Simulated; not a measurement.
# Screening in ZrSiO4 (I4_1/a)

How strongly does ZrSiO4 (I4_1/a) screen? Routes: perturbation theory, a sum over states and the RPA step of G0W0.

Method: linear response on LDA, plane waves, PAW.

Report form: the programs' logs are mostly left out.

## 1. The starting structure

The structure is tetragonal, space group I4_1/a (No. 88). Conventional cell: a = 4.734 Å, b = 4.734 Å, c = 10.510 Å, α = 90.00°, β = 90.00°, γ = 90.00°. Nearest to Zr lie 8 O at 2.14 to 2.27 Å. Nearest to Si lie 4 O at 1.66 Å. Nearest to O lie 1 Si at 1.66 Å and 2 Zr at 2.14 to 2.27 Å. Farther neighbours and most contacts between anions are not listed.

Geometry: measured cell, ions relaxed with LDA. The runs that relaxed it are not among those shown.

## 2. Response to a homogeneous field

ε∞ sets how strongly the crystal screens. Perturbation theory gives it with local fields and without a sum over empty bands.

This step: dielectric response by perturbation theory, LDA, plane waves, PAW; PAW set soft_1.

File input.yaml:

```yaml
crystal:
  lattice:
    - [-2.367, 2.367, 5.255]
    - [2.367, -2.367, 5.255]
    - [2.367, 2.367, -5.255]
  atoms:
    - { symbol: Zr, position: [0.5, 0.5, 0.0] }
    - { symbol: Zr, position: [0.25, 0.75, 0.5] }
    - { symbol: Si, position: [0.0, 0.0, 0.0] }
    - { symbol: Si, position: [0.75, 0.25, 0.5] }
    - { symbol: O, position: [0.2361083214, 0.3372749284, 0.418082144] }
    - { symbol: O, position: [0.0872749284, 0.1691927844, 0.601166607] }
    - { symbol: O, position: [0.9191927844, 0.8180261774, 0.581917856] }
    - { symbol: O, position: [0.5680261774, 0.4861083214, 0.398833393] }
    - { symbol: O, position: [0.5138916786, 0.9127250716, 0.081917856] }
    - { symbol: O, position: [0.6627250716, 0.0808072156, 0.898833393] }
    - { symbol: O, position: [0.8308072156, 0.4319738226, 0.918082144] }
    - { symbol: O, position: [0.1819738226, 0.7638916786, 0.101166607] }
kpoints:
  mp_grid: { grid: [6, 6, 6] }
hamiltonian:
  xc: lda
  pseudopotentials: { kind: paw, paw: { folder: soft_1 }, xc_functional: pbe }
scf:
  occupations: { method: fixed }
dielectric: {}
```

Started as:

```console
$ dft run input.yaml --threads 3 --pin off --max-ram 92160MiB --backend cuda --events-out ev --progress --plain --runs-dir out --devices 1 --max-vram 13GiB
```

The job ended after 67 s (1 × NVIDIA H100 80GB HBM3 (shared by 6 runs) with 3 threads of AMD EPYC 7R13 (Zen 3), shared host; peak memory 2.7 GiB; 2.6 min of CPU time).

One over ε∞ averages 0.22, near the quarter of exact exchange in PBE0.

High-frequency dielectric tensor:

```
4.60 0.00 0.00
0.00 4.60 0.00
0.00 0.00 4.53
```

Born effective charge (e), principal values of the symmetric part by kind of site:

| atom | atoms with these values | low | middle | high | mean |
| --- | --- | --- | --- | --- | --- |
| Zr1 | 2 | 5.04 | 5.04 | 5.12 | 5.07 |
| Si3 | 2 | 3.38 | 4.30 | 4.30 | 3.99 |
| O5 | 8 | -2.91 | -2.44 | -1.44 | -2.26 |

In full for Zr1:

```
 5.04  0.14  0.00
-0.14  5.04  0.00
 0.00  0.00  5.12
```

## 3. Independent-particle spectrum

The independent-particle spectrum shows where the oscillator strength lies, before excitons and local fields.

This step: independent-particle optics on LDA, plane waves, PAW; PAW set soft_1.

Changes to input.yaml since step 2:

```diff
@@ -19,3 +19,3 @@
 kpoints:
-  mp_grid: { grid: [6, 6, 6] }
+  mp_grid: { grid: [8, 8, 8] }
 hamiltonian:
@@ -25,2 +25,4 @@
   occupations: { method: fixed }
-dielectric: {}
+  n_extra_bands: 80
+output:
+  optics: { e_range: [0, 25], de: 0.1, sigma: 0.2 }
```

It took 84 s on 1 × NVIDIA H100 80GB HBM3 (shared by 6 runs) with 3 threads; peak memory 3.9 GiB; 1.8 min of CPU time.

This step gave:

- ε∞ without local fields (xx, yy, zz): 4.798, 4.798, 4.681
- electrons in the f-sum (xx, yy, zz): 57.23, 57.23, 56.40
- bands in the explicit sum (the static value is completed to all bands): 120

The sum gives ε∞ = 4.80 and 4.68 without local fields.

Independent particles, no local fields, Gaussian width 0.2 eV. Table of ε₂ by photon energy; read off at these points:

| photon energy (eV) | xx=yy | zz |
| --- | --- | --- |
| 3.50 | 0 | 0 |
| 4.00 | 0.0217 | 2.7e-4 |
| 4.50 | 2.19 | 0.622 |
| 4.60 | 2.45 | 0.954 |
| 5.00 | 2.12 | 1.00 |
| 5.50 | 1.57 | 1.06 |
| 6.00 | 3.88 | 2.66 |
| 6.50 | 4.07 | 4.43 |
| 6.90 | 4.76 | 8.37 |
| 7.00 | 4.98 | 8.26 |
| 7.50 | 4.86 | 6.72 |
| 8.00 | 5.66 | 5.74 |
| 8.50 | 6.32 | 5.43 |
| 8.90 | 7.87 | 7.06 |
| 9.00 | 7.72 | 6.93 |
| 9.50 | 5.40 | 6.23 |
| 10.00 | 4.88 | 4.38 |
| 10.50 | 3.65 | 3.02 |
| 11.00 | 2.91 | 2.87 |
| 11.50 | 3.30 | 3.21 |
| 12.00 | 2.97 | 3.61 |
| 12.50 | 2.84 | 3.41 |
| 13.00 | 3.09 | 2.19 |
| 13.50 | 2.88 | 1.86 |
| 14.00 | 3.22 | 1.56 |
| 14.50 | 2.51 | 2.10 |
| 15.00 | 2.07 | 1.95 |
| 15.50 | 1.93 | 1.65 |
| 16.00 | 1.89 | 1.72 |
| 16.50 | 1.86 | 1.94 |
| 17.00 | 2.07 | 2.17 |
| 17.50 | 1.56 | 1.92 |
| 18.00 | 1.63 | 1.98 |
| 18.50 | 1.51 | 2.17 |
| 19.00 | 1.52 | 2.07 |
| 19.50 | 1.30 | 1.66 |
| 20.00 | 1.24 | 1.56 |
| 20.50 | 1.48 | 1.72 |
| 21.00 | 1.80 | 1.81 |
| 21.50 | 1.58 | 1.53 |
| 22.00 | 1.61 | 1.73 |
| 22.50 | 1.59 | 1.48 |
| 23.00 | 1.56 | 1.34 |
| 23.50 | 1.43 | 1.23 |
| 24.00 | 1.14 | 1.08 |
| 24.50 | 0.947 | 0.819 |
| 25.00 | 0.767 | 0.764 |

The loss function has structure finer than the step of the table below, so its rows give means over 1 eV, whole bins alone (the curve runs from 0 to 25 eV). Peaks (eV: height): xx=yy 19.4: 0.702; zz 13.9: 0.582.

Independent particles, no local fields, Gaussian width 0.2 eV. Loss function against photon energy; means over each step:

| photon energy (eV) | xx=yy | zz |
| --- | --- | --- |
| 3 | 0 | 0 |
| 4 | 0.00701 | 0.00159 |
| 5 | 0.0440 | 0.0207 |
| 6 | 0.0578 | 0.0337 |
| 7 | 0.0869 | 0.0796 |
| 8 | 0.104 | 0.134 |
| 9 | 0.131 | 0.136 |
| 10 | 0.217 | 0.230 |
| 11 | 0.307 | 0.324 |
| 12 | 0.317 | 0.271 |
| 13 | 0.319 | 0.436 |
| 14 | 0.322 | 0.501 |
| 15 | 0.468 | 0.472 |
| 16 | 0.519 | 0.456 |
| 17 | 0.511 | 0.410 |
| 18 | 0.606 | 0.444 |
| 19 | 0.657 | 0.497 |
| 20 | 0.623 | 0.582 |
| 21 | 0.527 | 0.569 |
| 22 | 0.597 | 0.602 |
| 23 | 0.644 | 0.746 |
| 24 | 0.869 | 0.954 |

Independent particles, no local fields, Gaussian width 0.2 eV. ε₁ against photon energy:

| photon energy (eV) | xx=yy | zz |
| --- | --- | --- |
| 0 | 4.74 | 4.62 |
| 1 | 4.80 | 4.67 |
| 2 | 4.99 | 4.83 |
| 3 | 5.39 | 5.16 |
| 4 | 6.58 | 5.88 |
| 5 | 5.82 | 6.39 |
| 6 | 6.65 | 7.97 |
| 7 | 5.76 | 5.60 |
| 8 | 4.45 | 2.58 |
| 9 | 1.71 | 1.89 |
| 10 | 0.146 | -0.578 |
| 11 | 0.627 | 0.734 |
| 12 | 0.666 | 1.07 |
| 13 | 0.743 | -0.277 |
| 14 | 0.195 | 0.663 |
| 15 | 0.116 | 0.539 |
| 16 | 0.360 | 0.956 |
| 17 | 0.220 | 0.818 |
| 18 | 0.313 | 0.783 |
| 19 | 0.396 | 0.289 |
| 20 | 0.642 | 0.447 |
| 21 | 0.556 | 0.174 |
| 22 | 0.420 | 0.155 |
| 23 | 0.0899 | -0.0779 |
| 24 | -0.160 | -0.161 |
| 25 | -0.0212 | 0.100 |

## 4. RPA screening from the G0W0 run

G0W0 replaces the xc potential by the self-energy, built once from these orbitals. Only a window of levels is corrected, while the sums run over the empty bands that the input names. This step takes PAW set soft_1 files.

This step: G0W0 on LDA, plane waves, PAW; PAW set soft_1.

Changes to input.yaml since step 3:

```diff
@@ -19,3 +19,3 @@
 kpoints:
-  mp_grid: { grid: [8, 8, 8] }
+  mp_grid: { grid: [4, 4, 4] }
 hamiltonian:
@@ -25,4 +25,7 @@
   occupations: { method: fixed }
-  n_extra_bands: 80
-output:
-  optics: { e_range: [0, 25], de: 0.1, sigma: 0.2 }
+gw:
+  n_empty_bands: 645
+  ecut_chi: 180.0
+  qp_bands: [v4, c4]
+  qp_kpoints: band_edges
+  screening: { model: contour_deformation }
```

Elapsed: 68 s, on 1 × NVIDIA H100 80GB HBM3 (shared by 6 runs) with 3 threads; peak memory 2.4 GiB; 2.1 min of CPU time.

This step gave:

```yaml
bands_summed: 685
rpa_eps_infinity_on_this_mesh_eigenvalues: 4.391, 4.454, 4.454
plane_waves_in_the_screening_matrix: 631
g0w0_gap_on_the_mesh: 6.351 eV
k_of_the_valence_top: 0, 0, 0
k_of_the_conduction_bottom: 0, 0.25, -0.5
starting_gap_on_the_mesh: 4.231 eV
least_direct_g0w0_gap_on_the_computed_points: 6.445 eV
```

The gap on the mesh goes from 4.23 eV to 6.35 eV, a correction of +2.12 eV. Between the two edge states, bare exchange in place of the xc potential would open the gap by 12.05 eV, and correlation takes back 9.93 eV.

Mean over the mesh in bins of 0.25 1/Å. Static inverse dielectric function, diagonal against length of q+G:

length of q+G (Å⁻¹), static inverse dielectric function, diagonal and a bar from the least value:
```
     0.35      0.245 
     0.54      0.273 #
     0.78      0.315 ###
     1.04      0.371 #####
     1.27      0.423 #######
     1.50      0.475 #########
     1.76      0.533 ############
     2.01      0.586 ##############
     2.26      0.634 ################
     2.50      0.678 ##################
     2.75      0.718 ####################
     3.01      0.755 #####################
     3.26      0.786 ######################
     3.51      0.813 #######################
     3.76      0.835 ########################
     4.01      0.854 #########################
     4.26      0.871 ##########################
     4.50      0.886 ##########################
     4.75      0.900 ###########################
     5.01      0.912 ############################
     5.25      0.924 ############################
     5.50      0.935 ############################
     5.75      0.944 #############################
     6.00      0.953 #############################
     6.25      0.961 #############################
     6.50      0.967 ##############################
     6.75      0.973 ##############################
```

## 5. The values together

Times are wall times on 1 × NVIDIA H100 80GB HBM3 (shared by 6 runs) with 3 threads of AMD EPYC 7R13 (Zen 3), shared host, good to a factor of about two.

| method | mesh | ε∞, low | middle | high | mean | time |
| --- | --- | --- | --- | --- | --- | --- |
| perturbation theory (local fields and xc kernel) | 6×6×6 | 4.53 | 4.60 | 4.60 | 4.57 | 67 s |
| sum over states (no local fields) | 8×8×8 | 4.68 | 4.80 | 4.80 | 4.76 | 84 s |
| RPA with local fields, on the GW mesh | 4×4×4 | 4.39 | 4.45 | 4.45 | 4.43 | 68 s |

## 6. What came out

```
perturbation theory (local fields and xc kernel) : 4.53, 4.60, 4.60
sum over states (no local fields)                : 4.68, 4.80, 4.80
RPA with local fields, on the GW mesh            : 4.39, 4.45, 4.45
```

In words: Mean Born effective charge: Zr1 5.07, Si3 3.99, O5 -2.26 e. Distinct peaks of the ε₂ (xx=yy) stand at 4.6 and 8.9 eV; the one at 8.9 eV is strongest. The loss function (xx=yy) has a distinct peak at 19.4 eV. The sum without local fields gives 4.76 in the mean against 4.57 by perturbation theory; local fields lower ε∞ and the xc kernel gives part of it back, though the sum also carries the error of its own mesh. The RPA values on the 4×4×4 mesh average 0.97 times those of perturbation theory (means 4.43 and 4.57). Without the xc kernel RPA should lie a little lower, as the mean does. LDA usually puts the gap too low, which tends to raise ε∞. Ions are clamped, so the lattice part of the static constant is not in these numbers.

[Paths, hosts, dates, memory and timing lines, banners, echoed tables and standing remarks are left out of the program output.]

[Logs are printed without paths, hosts, clocks, repeated set-up lines and the standing remarks that a program may print on its own settings, such as how far it seeks lower states.]

[Runs of the session that timed out or met a known fault of the program may be left out.]

[Cells called generated may have been cut or substituted from an entry of the Crystallography Open Database or the Materials Project.]

[Hosts, paths, dates, database ids (printed as entryN), source tags and the programs' standing remarks are cut or masked in the printed files.]
